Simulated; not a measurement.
# V_Li (+1) in a 64-atom cell of LiTaF6 (R-3), part 2 of 2

Wanted: the geometry of V_Li at charge +1 in LiTaF6 (R-3), and the states that it brings. We take a cell of 64 host atoms with 1 Li taken out.

Plane-wave PAW DFT, PBEsol; relaxation and single points of a defect supercell at fixed charge in a uniform background.

So far: Starting point; Relaxing the atoms, PBEsol.

**3. Single point on the relaxed structure**

Level of this step: plane-wave PAW DFT, PBEsol; single point of a charged defect supercell on the structure relaxed with PBEsol.

The relaxed structure is kept and the sampling changed to a 2×2×2 shifted mesh. This run also reports how far each state near the gap is spread.

The sampling is now a 2×2×2 shifted mesh.

qp1.point/input.yaml reads:

```yaml
crystal:
  checkpoint: "../qp1.relax_smeared.run"
  host: checkpoint
total_charge: 1
basis:
  ecutwfc: 420
  xc_grid: 2
hamiltonian:
  xc: pbesol
kpoints:
  mp_grid: { grid: [2, 2, 2], shift: [0.5, 0.5, 0.5] }
scf:
  occupations: { method: fermi_dirac, width: 0.01 }
  max_iter: 60
output:
  forces: true
  eigenvalues: true
  charged_corrections:
    epsilon: 2.05
    static_epsilon: 6.02
    defect_position: [0.25, 0.75, 0.75]
  eigenstates: { localisation: true }
  populations: true
  band_densities: [{ bands: [v1, v1] }, { bands: [c1, c1] }]
  write_density: true
  write_potential: true
  volumetric_format: npy
  elf: true
checkpoint:
  read: "../qp1.relax_smeared.run"
  write: "../qp1.point.run"
  compress: false
  write_wavefunctions: false
  write_every: 100000
```

Run with:

```sh
$ dft run input.yaml --threads 4 --pin off --max-ram 7536MiB --backend cpu --events-out ev --progress --plain --runs-dir out
```

Numbers of over 12 decimals in the logs are rounded to 6 here.

The log of the run:

```text
[...]
crystal.checkpoint: the structure is that of <dir>, a `relax` run, at its step 4: its result, under pbesol at a charge of 1 e; 63 atoms read, 0 with a starting moment; crystal.structure_sha256 for this input is
[...]
Crystal: 63 atoms, lattice volume = 974.976 Å³
Basis set: ecut = 420 eV, 19063 PW (Γ), exchange–correlation on 150×150×150 points (8 copies of the dense FFT grid, shifted against one another)
Bands: 293, of which v1, the nominal top of the filled ones, is band 230 counted from 1 (229 counted from 0)
Symmetry: 1 space group operations
[...]
k-points: 4 of 8 (time reversal used)
[...]
Stability of the state it starts from, as read at its close in the unpolarized treatment: not read negative (Ritz values of 1 − χ₀K, real part plus size of imaginary part, from 1.0 to 1.1, by its mixing steps under no symmetry)
[...]
iter 1 solved again at ethr=1.61e-6 eV; its pass at ethr=3.10e-3 eV (dr2=7.42e-3 eV) is discarded
[...]
SCF iter  11: F=-118358.990909 eV  HF=-118358.990909 eV  |F-HF|=4.07e-8  |Δ(HF+E_count)|=   4.83e-9  Δρ=2.07e-6  dr2=4.82e-8  ethr=2.17e-11  ⟨swp⟩=7.0  Hψ=6213  notcnv=0
SCF 1 converged in 11 iterations: F = -118358.990909 eV  dr2 = 4.82e-8
[...]
SCF converged after 11 iterations
Free energy (F): -118358.990909 eV
[...]
Internal energy: -118358.959485 eV  (E = F + TS)
E sigma→0 (E₀):  -118358.975197 eV
Entropy (-TS):   -0.031423 eV (-0.499 meV/atom)
Fermi energy:    -1.191533 eV
[...]
--- Forces (eV/Å), atoms counted from 1 ---
  atom   1  Li     0.00053921    -0.00045823     0.00059879
  atom   2  Ta     0.00682719     0.00178187    -0.00839975
  [... 23 atoms left out ...]
  atom  26  F      0.00235209    -0.00028304     0.00521563
  atom  27  F     -0.00187331    -0.00363768     0.00470406
  atom  28  F     -0.00028704     0.00487028     0.00527873
  atom  29  F     -0.00209621    -0.00035172    -0.00733487
  atom  30  F      0.00169944     0.00071936    -0.00435283
  atom  31  F      0.00147771    -0.00232148    -0.00566560
  [... 9 atoms left out ...]
  atom  41  Ta     0.00120273    -0.00581069    -0.00898896
  [... 7 atoms left out ...]
  atom  49  Ta    -0.00615858     0.00325263    -0.01177097
  [... 7 atoms left out ...]
  atom  57  Ta    -0.00910653    -0.00511856     0.01183655
  [... 6 atoms left out ...]
  max |Σ_I F_I| component: 1.72e-5 eV/Å
--- Charged-cell corrections in eV (Makov–Payne, q = +1.000 e, ε = 2.050 of the electrons, 6.020 with the ions) ---
[...]
E_corr1          = +1.023001  (monopole, q²α_M/2εL)
  F Makov-Payne    = n/a  (the rows are of the electrons' constant alone; dft place-levels tells what screens the charge)
[...]
--- Band table (eV) ---
[...]
[... further k-points left out ...]
--- Löwdin populations: 63 sites ---
  site symbol       q [e]
     0     Li      2.2384
     1     Ta     10.9071
  [... 23 atoms left out ...]
    25      F      7.3177
    26      F      7.3177
    27      F      7.3175
    28      F      7.3178
    29      F      7.3180
    30      F      7.3179
  [... 9 atoms left out ...]
    40     Ta     10.9071
  [... 7 atoms left out ...]
    48     Ta     10.9071
  [... 7 atoms left out ...]
    56     Ta     10.9071
  [... 6 atoms left out ...]
  spilling = 0.003739 (of n_electrons = 460.000000)
--- Band densities, each state counted as filled ---
  window                                       electrons  max residual (eV)  cut levels
  bands: [v1, v1]                               2.000000             5.7e-9           1
  bands: [c1, c1]                               2.000000             5.7e-9           0
```

Elapsed: 92 s, on 4 threads of Arm Neoverse V1, shared host; peak memory 5 GiB.

Under PBEsol at a 2×2×2 shifted mesh the largest force component on this structure is 0.01 eV/Å.

From eigenstates.tsv, first k-point; energies on the run's zero. The participation number counts the atoms that a state is spread over, of 63; bands count from 0.

```tsv
spin	band	energy (eV)	occupation	participation	largest share on	share
both	225	-1.214	1.80	23.4	F53	0.07
both	226	-1.214	1.80	23.4	F47	0.07
both	227	-1.211	1.75	31.3	F24	0.05
both	228	-1.192	1.01	25.5	F27	0.07
both	229	-1.192	1.01	25.3	F26	0.06
both	230	-1.186	0.74	33.6	F26	0.05
both	231	5.210	0.00	18.4	Ta33	0.10
both	232	5.218	0.00	14.6	Ta57	0.13
both	233	5.218	0.00	14.3	Ta41	0.12
both	234	5.223	0.00	15.5	Ta2	0.10
both	235	5.285	0.00	15.0	Ta10	0.11
```

Löwdin populations of the atoms near the centre, and their excess over far atoms of the same element, which can also hold differences between inequivalent host sites (the log counts sites from 0):

```tsv
atom	distance from the centre (Å)	electrons	excess
F28	2.05	7.318	-0.101
F26	2.05	7.318	-0.101
F27	2.05	7.318	-0.101
F30	2.06	7.318	-0.101
F31	2.06	7.318	-0.101
F29	2.06	7.318	-0.101
Ta41	3.92	10.907	0.001
Ta49	3.92	10.907	0.001
```

ELF in the ac plane at fractional y = 0.750, through the centre, with atoms of Li within 0.45 Å of it. It is the smooth field of the valence electrons, not physical close to the nuclei.

Ten even steps from '_' (0.01 × 1e-1) to '@' (9.83 × 1e-1), each cell a mean:
```
________....__________________________....____________________
________....____________________________....__________________
....________________....________....______________....________
..::::..____________::::..______..::::____________..::..______
____....______________..__________....____..==--____..________
__________________________________________..@@@@##____________
____________________________________________--%%%%::__________
________....____________..::..________......____..______::::..
________..::______________..::..______..::..____________..::::
____________________..________..__________________....______..
____________________....__________________________..::..______
______________________..____________________________....______
________....__________________________....____________________
________..::____________________________....__________________
....______..________....________....______________....________
..::::..____________::::..______..::..____________..::..______
____....____--==::__....__________....____..==--____....______
____________++@@@@--______________________..@@@@##____________
______________**@@**________________________--%%%%::__________
________....____....____..::..________..::..____..______::::..
________..::______________..::..______..::..____________..::::
____________________..________..__________________....______..
____________________....__________________________..::..______
______________________..____________________________....______
```
Columns run along a (11.1 Å), rows up along c (11.1 Å). Atoms in or near the plane, at fractional coordinates: Li at (0.25, 0.25), Li at (0.75, 0.25), Li at (0.75, 0.75).

Electrostatic potential energy in the ac plane at fractional y = 0.750, through the centre, with atoms of Li within 0.45 Å of it. With pseudopotentials it is smooth inside the atoms' cores, unlike the true potential.

Ten even steps from '_' (-11 eV) to '@' (10 eV), each cell a mean:
```
@@@@@@@@@@@@@@@@@@@@@@@@@@@@@@@@@@@@@@@@@@@@@@@@@@@@@@@@@@@@@@
@@@@@@@@@@@@@@@@@@@@@@@@@@@@@@@@@@@@@@@@@@@@@@@@@@@@@@@@@@@@@@
@@@@@@@@@@@@@@@@@@@@@@@@@@@@@@@@@@@@@@%%%%%%%%%%@@@@@@@@@@@@@@
@@@@@@@@@@@@@@@@@@@@@@@@@@@@@@@@@@@@%%%%##****##%%%%@@@@@@@@@@
@@@@@@@@@@@@@@@@@@@@@@@@@@@@@@@@@@@@%%%%**::__..++##%%@@@@@@@@
@@@@@@@@@@@@@@@@@@@@@@@@@@@@@@@@@@@@@@%%##::______==##%%@@@@@@
@@@@@@@@@@@@@@@@@@@@@@@@@@@@@@@@@@@@@@%%%%**::____..**%%%%@@@@
@@@@@@@@@@@@@@@@@@@@@@@@@@@@@@@@@@@@@@@@%%%%##==--==##%%%%@@@@
@@@@@@@@@@@@@@@@@@@@@@@@@@@@@@@@@@@@@@@@@@@@%%%%######%%@@@@@@
@@@@@@@@@@@@@@@@@@@@@@@@@@@@@@@@@@@@@@@@@@@@@@@@%%%%%%%%@@@@@@
@@@@@@@@@@@@@@@@@@@@@@@@@@@@@@@@@@@@@@@@@@@@@@@@@@@@@@@@@@@@@@
@@@@@@@@@@@@@@@@@@@@@@@@@@@@@@@@@@@@@@@@@@@@@@@@@@@@@@@@@@@@@@
@@@@@@@@@@@@@@@@@@@@@@@@@@@@@@@@@@@@@@@@@@@@@@@@@@@@@@@@@@@@@@
@@@@@@@@@@@@@@@@@@@@@@@@@@@@@@@@@@@@@@@@@@@@@@@@@@@@@@@@@@@@@@
@@@@@@%%%%%%%%%%%%@@@@@@@@@@@@@@@@@@@@%%%%%%%%%%@@@@@@@@@@@@@@
@@@@@@%%####****##%%@@@@@@@@@@@@@@@@%%%%##****##%%%%@@@@@@@@@@
@@@@@@%%##++....--**%%%%@@@@@@@@@@@@%%%%**::__..++##%%@@@@@@@@
@@@@@@%%%%++______..**%%@@@@@@@@@@@@@@%%##::______==##%%@@@@@@
@@@@@@@@%%##==______++##%%@@@@@@@@@@@@@@%%**::____..**%%@@@@@@
@@@@@@@@@@%%##++----**##%%@@@@@@@@@@@@@@%%%%##==--==##%%%%@@@@
@@@@@@@@@@@@%%%%######%%%%@@@@@@@@@@@@@@@@@@%%%%######%%@@@@@@
@@@@@@@@@@@@@@@@@@%%%%%%%%@@@@@@@@@@@@@@@@@@@@@@%%%%%%%%@@@@@@
@@@@@@@@@@@@@@@@@@@@@@@@@@@@@@@@@@@@@@@@@@@@@@@@@@@@@@@@@@@@@@
@@@@@@@@@@@@@@@@@@@@@@@@@@@@@@@@@@@@@@@@@@@@@@@@@@@@@@@@@@@@@@
```
Columns run along a (11.1 Å; values clipped at the 3rd and 97th percentile), rows up along c (11.1 Å). Atoms in or near the plane, at fractional coordinates: Li at (0.25, 0.25), Li at (0.75, 0.25), Li at (0.75, 0.75).

Valence density in the ac plane at fractional y = 0.750, through the centre, with atoms of Li within 0.45 Å of it. It is the smooth field of the valence electrons, not physical close to the nuclei.

Values in e/Å³, 13 rows by 16 columns, each cell a mean:
```
0.0 0.0 0.0 0.0 0.0 0.0 0.0 0.0 0.0 0.0 0.1 0.0 0.0 0.0 0.0 0.0
0.0 0.1 0.0 0.0 0.0 0.0 0.0 0.0 0.0 0.1 0.1 0.1 0.1 0.1 0.0 0.0
0.0 0.1 0.0 0.0 0.0 0.0 0.0 0.0 0.0 0.1 0.1 1.3 0.9 0.1 0.0 0.0
0.0 0.0 0.0 0.0 0.0 0.0 0.0 0.0 0.0 0.0 0.1 1.1 3.2 0.1 0.1 0.0
0.0 0.0 0.1 0.0 0.0 0.0 0.1 0.1 0.0 0.0 0.1 0.1 0.1 0.1 0.1 0.1
0.0 0.0 0.0 0.0 0.0 0.1 0.0 0.0 0.0 0.0 0.0 0.0 0.0 0.1 0.0 0.0
0.0 0.0 0.0 0.0 0.0 0.0 0.0 0.0 0.0 0.0 0.0 0.0 0.0 0.0 0.0 0.0
0.0 0.0 0.1 0.1 0.0 0.0 0.0 0.0 0.0 0.0 0.1 0.1 0.0 0.0 0.0 0.0
0.0 0.1 0.1 0.2 0.1 0.1 0.0 0.0 0.0 0.1 0.1 0.2 0.1 0.1 0.0 0.0
0.0 0.0 0.1 2.2 3.4 0.1 0.0 0.0 0.0 0.0 0.1 2.2 3.4 0.1 0.0 0.0
0.0 0.0 0.1 0.1 0.7 0.1 0.1 0.1 0.0 0.0 0.1 0.1 0.7 0.1 0.1 0.0
0.0 0.0 0.0 0.0 0.1 0.1 0.1 0.0 0.0 0.0 0.0 0.0 0.1 0.1 0.0 0.0
0.0 0.0 0.0 0.0 0.0 0.0 0.0 0.0 0.0 0.0 0.0 0.0 0.0 0.0 0.0 0.0
```
Columns run along a (11.1 Å), rows up along c (11.1 Å). Atoms in or near the plane, at fractional coordinates: Li at (0.25, 0.25), Li at (0.75, 0.25), Li at (0.75, 0.75).

From the caveats of place-levels on the PBEsol run of this state at a 2×2×2 shifted mesh, each cut to its opening words:

- charge +1: it parts from the run at its places by a charge that spreads by about 4.4 Å along one vector (1.6 Å or more is wide), by its potential at epsilon 2.05, taken [...]
- charge +1: its alignment with the host at atomic sites is doubtful: the mean over the far sites moves by -0.0565 eV from their farther parts to their nearer, more than [...]

**4. Outcome**

```yaml
charge: +1
total_moment: none, the run has no spin polarisation
energy_over_the_lowest_state_of_this_charge_uncorrected: 0.03 eV
energy_gained_in_the_first_finished_relaxation_of_this_state_as_set_up: 1.00 eV, from the randomly displaced start
largest_displacement_from_the_ideal_sites: 0.04 Å
atoms_nearest_to_the_centre: F 2.05, F 2.05, F 2.05, F 2.06, F 2.06, F 2.06 Å
states_at_the_filling_edge: filled in part
```

In words: At charge +1 the cell relaxes by 1.00 eV from its start (a figure that depends in part on that start) in its first finished relaxation; after the last one (PBEsol) atoms stand up to 0.04 Å from the ideal sites. place-levels (PBEsol) holds charge +1 at 2 μB (lowest) and 0 μB (0.03 eV over the lowest), and puts (+1/0) at 0.00 eV (with band filling) above the valence top, with a gap of 6.35 eV. Another run of this charge, with another spin or start, lies 0.03 eV lower under PBEsol at a 2×2×2 shifted mesh, a margin that sampling or further relaxation can turn. The energy fell by 1.004 eV from the randomly displaced start; against the sites as typed, F19 ends farthest off, by 0.04 Å, once the mean shift is taken out. Under PBEsol at a 2×2×2 shifted mesh, some levels at the filling edge are filled in part, under a smearing of 0.01 eV. Fixed occupations did not converge here, and a width of 0.01 eV did. Limits: PBEsol makes the gap too small and tends to spread out bound carriers; spin–orbit coupling, which can matter with heavy atoms, is left out.

[Logs are printed without paths, hosts, clocks, repeated set-up lines and the standing remarks that a program may print on its own settings, such as how far it seeks lower states.]

[Hosts, paths, dates, database ids (printed as entryN), source tags and the programs' standing remarks are cut or masked in the printed files.]

[A defect's name tells the site on which it was built; relaxed atoms can leave that site.]

[For some hosts the program warned that the k-mesh of the response run may be too coarse for force constants and the static dielectric constant; such warnings are not shown here.]
